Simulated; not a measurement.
## Cost against accuracy in the optics of In2SeS (model structure)

Aim: to see which settings the spectrum of In2SeS (model structure) depends on, and what each costs. The structure is a model built here, which may or may not match a known phase.

Method: DFT, PBE, plane-wave PAW, default files, scalar-relativistic, independent-particle optical response without local fields.

## 1. The structure

The cell holds 4 atoms: 2 In, 1 Se and 1 S. Its edges and angles: a = 4.013 Å, b = 4.013 Å, c = 33.950 Å, α = 90.0°, β = 90.0°, γ = 120.0°. All Ga replaced by In in a single layer of Ga2SeS. Vacuum lies along c. The height across the vacuum is the one that the program set for its solve, not the one typed.

Coordinates:

```cif
data_structure
_symmetry_space_group_name_H-M 'P 1'
_symmetry_Int_Tables_number 1
_cell_length_a 4.0133
_cell_length_b 4.0133
_cell_length_c 33.9499
_cell_angle_alpha 90.000
_cell_angle_beta 90.000
_cell_angle_gamma 120.000
_cell_volume 473.55
loop_
_atom_site_label
_atom_site_type_symbol
_atom_site_fract_x
_atom_site_fract_y
_atom_site_fract_z
_atom_site_occupancy
In1 In 0.66667 0.33333 0.34707 1
In2 In 0.66667 0.33333 0.26863 1
Se3 Se 0.00000 0.00000 0.23031 1
S4 S 0.00000 0.00000 0.37980 1
```

## 2. Relaxation

The structure was built or cut out here, so it is relaxed before any spectrum is computed.

This step: DFT, PBE, plane-wave PAW, default files, scalar-relativistic, relaxation.

input.yaml

```yaml
crystal:
  lattice:
    - [4.01329065, 0.0, 0.0]
    - [-2.00664532, 3.47561166, 0.0]
    - [0.0, 0.0, 20.71316188]
  atoms:
    - { symbol: In, position: [0.66666667, 0.33333333, 0.56885741] }
    - { symbol: In, position: [0.66666667, 0.33333333, 0.44030186] }
    - { symbol: Se, position: [0.0, 0.0, 0.37749481] }
    - { symbol: S, position: [0.0, 0.0, 0.62250519] }
  periodic: [true, true, false]
kpoints:
  mp_grid: { grid: [8, 8, 1] }
scf:
  occupations: { method: fermi_dirac, width: 0.05 }
hamiltonian:
  xc: pbe
  pseudopotentials: { kind: paw }
output:
  forces: true
  stress: true
relax:
  f_tol: 0.02
  max_steps: 50
  cell: {}
```

The run is started by

```
> dft run input.yaml --threads 4 --pin off --max-ram 8192MiB --backend cpu --events-out ev --progress --plain --runs-dir out
```

Numbers of over 12 decimals in the logs are rounded to 6 here.

The log of the run:

```text
[...]
cell:  # Å, volume = 471.0158 Å³
    - [4.002518, -2.8790026235118066e-9, 0]
    - [-2.001259, 3.466282, 0]
    - [0, 0, 33.949879]
  atoms:
    - { symbol: In, position: [0.666667, 0.333333, 0.349476] }
    - { symbol: In, position: [0.666667, 0.333333, 0.266224] }
    - { symbol: Se, position: [4.625929262378314e-17, 3.8850253387165716e-17, 0.227370] }
    - { symbol: S, position: [4.6259292623783126e-17, 3.516591025884531e-17, 0.382738] }
[key lines of the parts left out:]
SCF converged after 7 iterations
Free energy (F): -17568.918049 eV
Fermi energy:    -5.320771 eV
P = ½ c Tr σ = 0.0064 N/m
```

It took 14 s on 4 threads of Intel Xeon 6975P-C (Granite Rapids), shared host; peak memory 0.82 GiB; 49 s of CPU time.

With the open boundary the program solves in a cell lengthened to 33.9 Å along the normal; volumes below are of that cell.

Relaxation path:

| step | energy less that of the first step (eV) | largest force component (eV/Å) | volume (Å³) |
| --- | --- | --- | --- |
| 1 | 0.0000 | 0.9100 | 473.55 |
| 2 | -0.0151 | 0.5830 | 471.89 |
| 3 | -0.0722 | 0.2023 | 471.89 |
| 4 | -0.0767 | 0.1080 | 471.17 |
| 5 | -0.0771 | 0.0722 | 471.11 |
| 6 | -0.0775 | 0.0051 | 471.02 |
| 7* | -0.0773 | 0.0051 | 471.02 |

Relaxation steps marked * repeat the geometry before them on a plane-wave basis chosen anew for their cell, so energy and pressure can jump there.

The run keeps the 6 symmetry operations that it works with, so distortions that break them were not tested.

| cell as run | before | after | change |
| --- | --- | --- | --- |
| a (Å) | 4.013 | 4.003 | -0.3 % |
| b (Å) | 4.013 | 4.003 | -0.3 % |

The atoms that moved most (Å, along periodic axes as changes of fractional coordinates times the final cell, across vacuum about the mean position):

| atom | dx | dy | dz | length |
| --- | --- | --- | --- | --- |
| Se3 | 0.000 | 0.000 | -0.100 | 0.100 |
| S4 | 0.000 | 0.000 | 0.100 | 0.100 |
| In1 | 0.000 | 0.000 | 0.082 | 0.082 |
| In2 | 0.000 | 0.000 | -0.082 | 0.082 |

Final coordinates:

```cif
data_structure
_symmetry_space_group_name_H-M 'P 1'
_symmetry_Int_Tables_number 1
_cell_length_a 4.0025
_cell_length_b 4.0025
_cell_length_c 33.9499
_cell_angle_alpha 90.000
_cell_angle_beta 90.000
_cell_angle_gamma 120.000
_cell_volume 471.02
loop_
_atom_site_label
_atom_site_type_symbol
_atom_site_fract_x
_atom_site_fract_y
_atom_site_fract_z
_atom_site_occupancy
In1 In 0.66667 0.33333 0.34948 1
In2 In 0.66667 0.33333 0.26622 1
Se3 Se 0.00000 0.00000 0.22737 1
S4 S 0.00000 0.00000 0.38274 1
```

The relaxation ends with a largest force component of 0.0051 eV/Å.

## 3. Spectrum

The spectrum is a sum over vertical transitions between filled and empty bands at the fixed density, so many empty bands are needed.

This step: DFT, PBE, plane-wave PAW, default files, scalar-relativistic, independent-particle optical response without local fields.

input.yaml

```yaml
crystal:
  lattice:
    - [4.0025180062, -2.9e-09, 0.0]
    - [-2.0012590006, 3.4662822739, 0.0]
    - [0.0, 0.0, 33.9498793264]
  atoms:
    - { symbol: In, position: [0.6666666667, 0.3333333333, 0.3494758456] }
    - { symbol: In, position: [0.6666666667, 0.3333333333, 0.2662244151] }
    - { symbol: Se, position: [0.0, 0.0, 0.2273701266] }
    - { symbol: S, position: [0.0, 0.0, 0.3827378343] }
  periodic: [true, true, false]
kpoints:
  mp_grid: { grid: [8, 8, 1] }
scf:
  occupations: { method: fixed }
hamiltonian:
  xc: pbe
  pseudopotentials: { kind: paw }
output:
  optics:
    e_range: [0, 20]
    de: 0.05
    sigma: 0.1
    nscf_kmesh: { grid: [15, 15, 1] }
    bands: { spectra_wanted_up_to: 20 }
```

The log of the run:

```text
[...]
Crystal: 4 atoms, lattice volume = 471.016 Å³
Basis set: ecut = 420 eV, 9293 PW (Γ)
Bands: 29, of which v1, the nominal top of the filled ones, is band 24 counted from 1 (23 counted from 0)
[...]
k-points: 10 of 64 (time reversal used)
[...]
SCF 1 converged in 13 iterations: F = -17568.918061 eV  dr2 = 1.89e-12
[...]
SCF converged after 13 iterations
Free energy (F): -17568.918061 eV
[...]
Fermi energy:    -6.142071 eV
[...]
(head of the table of spectra)
# eps_inf(xx yy zz) = 2.726613 2.726613 2.788970
# eps_inf_bands = all
# eps_inf_summed_bands(xx yy zz) = 2.708307 2.708307 2.770516
# eps_inf_completed(xx yy zz) = 2.726613 2.726613 2.788970
# k_sum = mesh_cells
# eps2_relative_error = 0.0010
# eps_inf_relative_error = 0.0041
# f_sum_n_eff(xx yy zz) = 27.057697 27.057697 26.874808 of n_electrons = 48.000000
# f_sum_n_eff_momentum_only(xx yy zz) = 21.808771 21.808771 21.727471
# n_bands = 154
# n_bands_set_by = photon_energy
# valid_up_to_ev = 27.694676
# evaluated_top_ev = 77.350000
# all_electron_strengths = true
# band_completion = completed
# lanczos_steps = 5
# wanted_up_to_ev = 20.000000
# change_inside_cells = 0.0002 (estimated)
```

It took 84 s on 4 threads; peak memory 2.3 GiB.

This step gave:

- static polarisability along x: 4.665 Å
- onset (0.5 % absorbance, or the direct gap if higher): 1.784 eV
- strongest absorbance peak: 4.235 eV
- peak absorbance: 24.33 %
- least direct gap on the mesh: 1.590 eV
- bands summed: 154
- spectra valid up to: 27.69 eV
- program's estimate of the k-sum error in Im epsilon: 0.1 %
- electrons in the f-sum: 27.06

The absorbance of the free sheet, E ∥ x or y has structure finer than the step of the table below, so its rows give means over 1 eV, whole bins alone (the curve runs from 0 to 20 eV). Peaks (eV: height): 4.2: 24.3, 6.0: 19.2.

Absorbance of the free sheet, E ∥ x or y against photon energy; means over each step:

| photon energy (eV) | absorbance of the free sheet, E ∥ x or y (%) |
| --- | --- |
| 1 | 0 |
| 2 | 0.841 |
| 3 | 6.41 |
| 4 | 19.0 |
| 5 | 16.3 |
| 6 | 15.7 |
| 7 | 13.4 |
| 8 | 8.77 |
| 9 | 7.06 |
| 10 | 6.51 |
| 11 | 4.39 |
| 12 | 2.98 |
| 13 | 2.76 |
| 14 | 3.14 |
| 15 | 2.52 |
| 16 | 2.49 |
| 17 | 2.35 |
| 18 | 2.53 |
| 19 | 3.47 |

## 4. Uniaxial strain, x -2.0 %

How does the response follow a deformation of the cell?

Edit input.yaml of step 3 so:

```diff
@@ -2,4 +2,4 @@
   lattice:
-    - [4.0025180062, -2.9e-09, 0.0]
-    - [-2.0012590006, 3.4662822739, 0.0]
+    - [3.9224676461, -2.9e-09, 0.0]
+    - [-1.9612338206, 3.4662822739, 0.0]
     - [0.0, 0.0, 33.9498793264]
@@ -23,3 +23,3 @@
     sigma: 0.1
-    nscf_kmesh: { grid: [15, 15, 1] }
+    nscf_kmesh: { grid: [14, 14, 1] }
     bands: { spectra_wanted_up_to: 20 }
```

The log of the run:

```text
[...]
Crystal: 4 atoms, lattice volume = 461.595 Å³
Basis set: ecut = 420 eV, 9141 PW (Γ)
Bands: 29, of which v1, the nominal top of the filled ones, is band 24 counted from 1 (23 counted from 0)
[...]
k-points: 21 of 64 (time reversal used)
[...]
SCF 1 converged in 13 iterations: F = -17568.903548 eV  dr2 = 8.66e-13
[...]
SCF converged after 13 iterations
Free energy (F): -17568.903548 eV
[...]
Fermi energy:    -6.137101 eV
[...]
(head of the table of spectra)
# eps_inf(xx yy zz) = 2.706970 2.727485 2.763097
# eps_inf_bands = all
# eps_inf_summed_bands(xx yy zz) = 2.688351 2.708873 2.744300
# eps_inf_completed(xx yy zz) = 2.706970 2.727485 2.763097
# k_sum = mesh_cells
# eps2_relative_error = 0.0011
# eps_inf_relative_error = 0.0041
# f_sum_n_eff(xx yy zz) = 27.102613 27.098636 26.899479 of n_electrons = 48.000000
# f_sum_n_eff_momentum_only(xx yy zz) = 21.803104 21.807880 21.724019
# n_bands = 152
# n_bands_set_by = photon_energy
# valid_up_to_ev = 27.910913
# evaluated_top_ev = 77.500000
# all_electron_strengths = true
# band_completion = completed
# lanczos_steps = 5
# wanted_up_to_ev = 20.000000
# change_inside_cells = 0.0003 (estimated)
```

The job ended after 2.7 min (4 threads; peak memory 3.1 GiB).

Read-outs, printed or worked out from the files:

- static polarisability along x: 4.612 Å
- onset (0.5 % absorbance, or the direct gap if higher): 1.801 eV
- strongest absorbance peak: 4.290 eV
- peak absorbance: 22.90 %
- least direct gap on the mesh: 1.707 eV
- bands summed: 152
- spectra valid up to: 27.91 eV
- program's estimate of the k-sum error in Im epsilon: 0.11 %
- electrons in the f-sum: 27.10

The atoms keep their fractional positions in the strained cell; they aren't relaxed.

The static polarisability goes from 4.66 to 4.61 Å, the least direct gap goes from 1.59 to 1.71 eV, the onset goes from 1.78 to 1.80 eV and the strongest peak goes from 4.23 to 4.29 eV, at 1.9 times the base run's time.

## 5. Settings drawn wide

A run with unusual but legal settings.

Edit input.yaml of step 4 so:

```diff
@@ -2,4 +2,4 @@
   lattice:
-    - [3.9224676461, -2.9e-09, 0.0]
-    - [-1.9612338206, 3.4662822739, 0.0]
+    - [4.0025180062, -2.9e-09, 0.0]
+    - [-2.0012590006, 3.4662822739, 0.0]
     - [0.0, 0.0, 33.9498793264]
@@ -15,2 +15,3 @@
   occupations: { method: fixed }
+  initial_density: { chi_scale: 0.0 }
 hamiltonian:
@@ -23,3 +24,3 @@
     sigma: 0.1
-    nscf_kmesh: { grid: [14, 14, 1] }
+    nscf_kmesh: { grid: [15, 15, 1] }
     bands: { spectra_wanted_up_to: 20 }
```

The log of the run:

```text
[...]
Crystal: 4 atoms, lattice volume = 471.016 Å³
Basis set: ecut = 420 eV, 9293 PW (Γ)
Bands: 29, of which v1, the nominal top of the filled ones, is band 24 counted from 1 (23 counted from 0)
[...]
k-points: 10 of 64 (time reversal used)
[...]
SCF 1 converged in 16 iterations: F = -17568.918061 eV  dr2 = 4.41e-12
[...]
SCF converged after 16 iterations
Free energy (F): -17568.918061 eV
[...]
Fermi energy:    -6.142070 eV
[...]
(head of the table of spectra)
# eps_inf(xx yy zz) = 2.726613 2.726613 2.788970
# eps_inf_bands = all
# eps_inf_summed_bands(xx yy zz) = 2.708307 2.708307 2.770516
# eps_inf_completed(xx yy zz) = 2.726613 2.726613 2.788970
# k_sum = mesh_cells
# eps2_relative_error = 0.0010
# eps_inf_relative_error = 0.0041
# f_sum_n_eff(xx yy zz) = 27.057698 27.057698 26.874808 of n_electrons = 48.000000
# f_sum_n_eff_momentum_only(xx yy zz) = 21.808771 21.808771 21.727471
# n_bands = 154
# n_bands_set_by = photon_energy
# valid_up_to_ev = 27.694676
# evaluated_top_ev = 77.350000
# all_electron_strengths = true
# band_completion = completed
# lanczos_steps = 5
# wanted_up_to_ev = 20.000000
# change_inside_cells = 0.0002 (estimated)
```

It took 79 s on 4 threads; peak memory 2.3 GiB.

Read-outs, printed or worked out from the files:

| Property | Result |
| --- | --- |
| static polarisability along x | 4.665 Å |
| onset (0.5 % absorbance, or the direct gap if higher) | 1.784 eV |
| strongest absorbance peak | 4.235 eV |
| peak absorbance | 24.33 % |
| least direct gap on the mesh | 1.590 eV |
| bands summed | 154 |
| spectra valid up to | 27.69 eV |
| program's estimate of the k-sum error in Im epsilon | 0.1 % |
| electrons in the f-sum | 27.06 |

The absorbance of the free sheet has structure finer than the step of the table below, so its rows give means over 1 eV, whole bins alone (the curve runs from 0 to 20 eV). Peaks (eV: height): base run 4.2: 24.3, 6.0: 19.2; settings drawn wide 4.2: 24.3, 6.0: 19.2.

The runs together. The absorbance of the free sheet by photon energy; means over each step:

| photon energy (eV) | base run (%) | settings drawn wide (%) |
| --- | --- | --- |
| 1 | 0 | 0 |
| 2 | 0.841 | 0.841 |
| 3 | 6.41 | 6.41 |
| 4 | 19.0 | 19.0 |
| 5 | 16.3 | 16.3 |
| 6 | 15.7 | 15.7 |
| 7 | 13.4 | 13.4 |
| 8 | 8.77 | 8.77 |
| 9 | 7.06 | 7.06 |
| 10 | 6.51 | 6.51 |
| 11 | 4.39 | 4.39 |
| 12 | 2.98 | 2.98 |
| 13 | 2.76 | 2.76 |
| 14 | 3.14 | 3.14 |
| 15 | 2.52 | 2.52 |
| 16 | 2.49 | 2.49 |
| 17 | 2.35 | 2.35 |
| 18 | 2.53 | 2.53 |
| 19 | 3.47 | 3.47 |

The static polarisability stays at 4.66 Å, the least direct gap stays at 1.59 eV, the onset stays at 1.78 eV and the strongest peak stays at 4.23 eV, at about the same cost.

## 6. Runs side by side

Times are for 4 threads of Intel Xeon 6975P-C (Granite Rapids), shared host. Results by setting:

| no. | run | least direct gap on the mesh (eV) | static polarisability along x (Å) | strongest absorbance peak (eV) | onset (0.5 % absorbance, or the direct gap if higher) (eV) | time | memory (GiB) |
| --- | --- | --- | --- | --- | --- | --- | --- |
| 1 | spectrum | 1.590 | 4.665 | 4.235 | 1.784 | 84 s | 2.3 |
| 2 | uniaxial strain, x -2.0 % | 1.707 | 4.612 | 4.290 | 1.801 | 2.7 min | 3.1 |
| 3 | settings drawn wide | 1.590 | 4.665 | 4.235 | 1.784 | 79 s | 2.3 |

## 7. What came out

* static polarisability along x: 4.66 Å
* onset (0.5 % absorbance, or the direct gap if higher): 1.78 eV
* strongest absorbance peak: 4.23 eV
* peak absorbance: 24.3 %

The static polarisability moves most in “uniaxial strain, x -2.0 %” (-1 %). It changes by under 1 % in “settings drawn wide”. In the base run the highest peak of the absorbance is 24.3 % of normally incident light, at 4.23 eV (E ∥ x, up to 20 eV). Across the runs of step 6 the least direct gap on the mesh runs from 1.59 eV (spectrum) to 1.71 eV (uniaxial strain, x -2.0 %), while the wall time spans a factor of 2.1. Excitons and phonon-assisted transitions are missing, and so are local fields; PBE gaps are as a rule too small, which pulls the onset down and the polarisability up. In the base run ε includes the program's bounded estimate of what the bands above those summed add. Spin-orbit coupling is left out although heavy atoms are present. In the base run the cell is 33.9 Å high, and the in-plane polarisability is (ε − 1) times that height over 4π; a run in another cell uses its own height.

[Logs are printed without paths, hosts, clocks, repeated set-up lines and the standing remarks that a program may print on its own settings, such as how far it seeks lower states.]

[Hosts, paths, dates, database ids (printed as entryN), source tags and the programs' standing remarks are cut or masked in the printed files.]
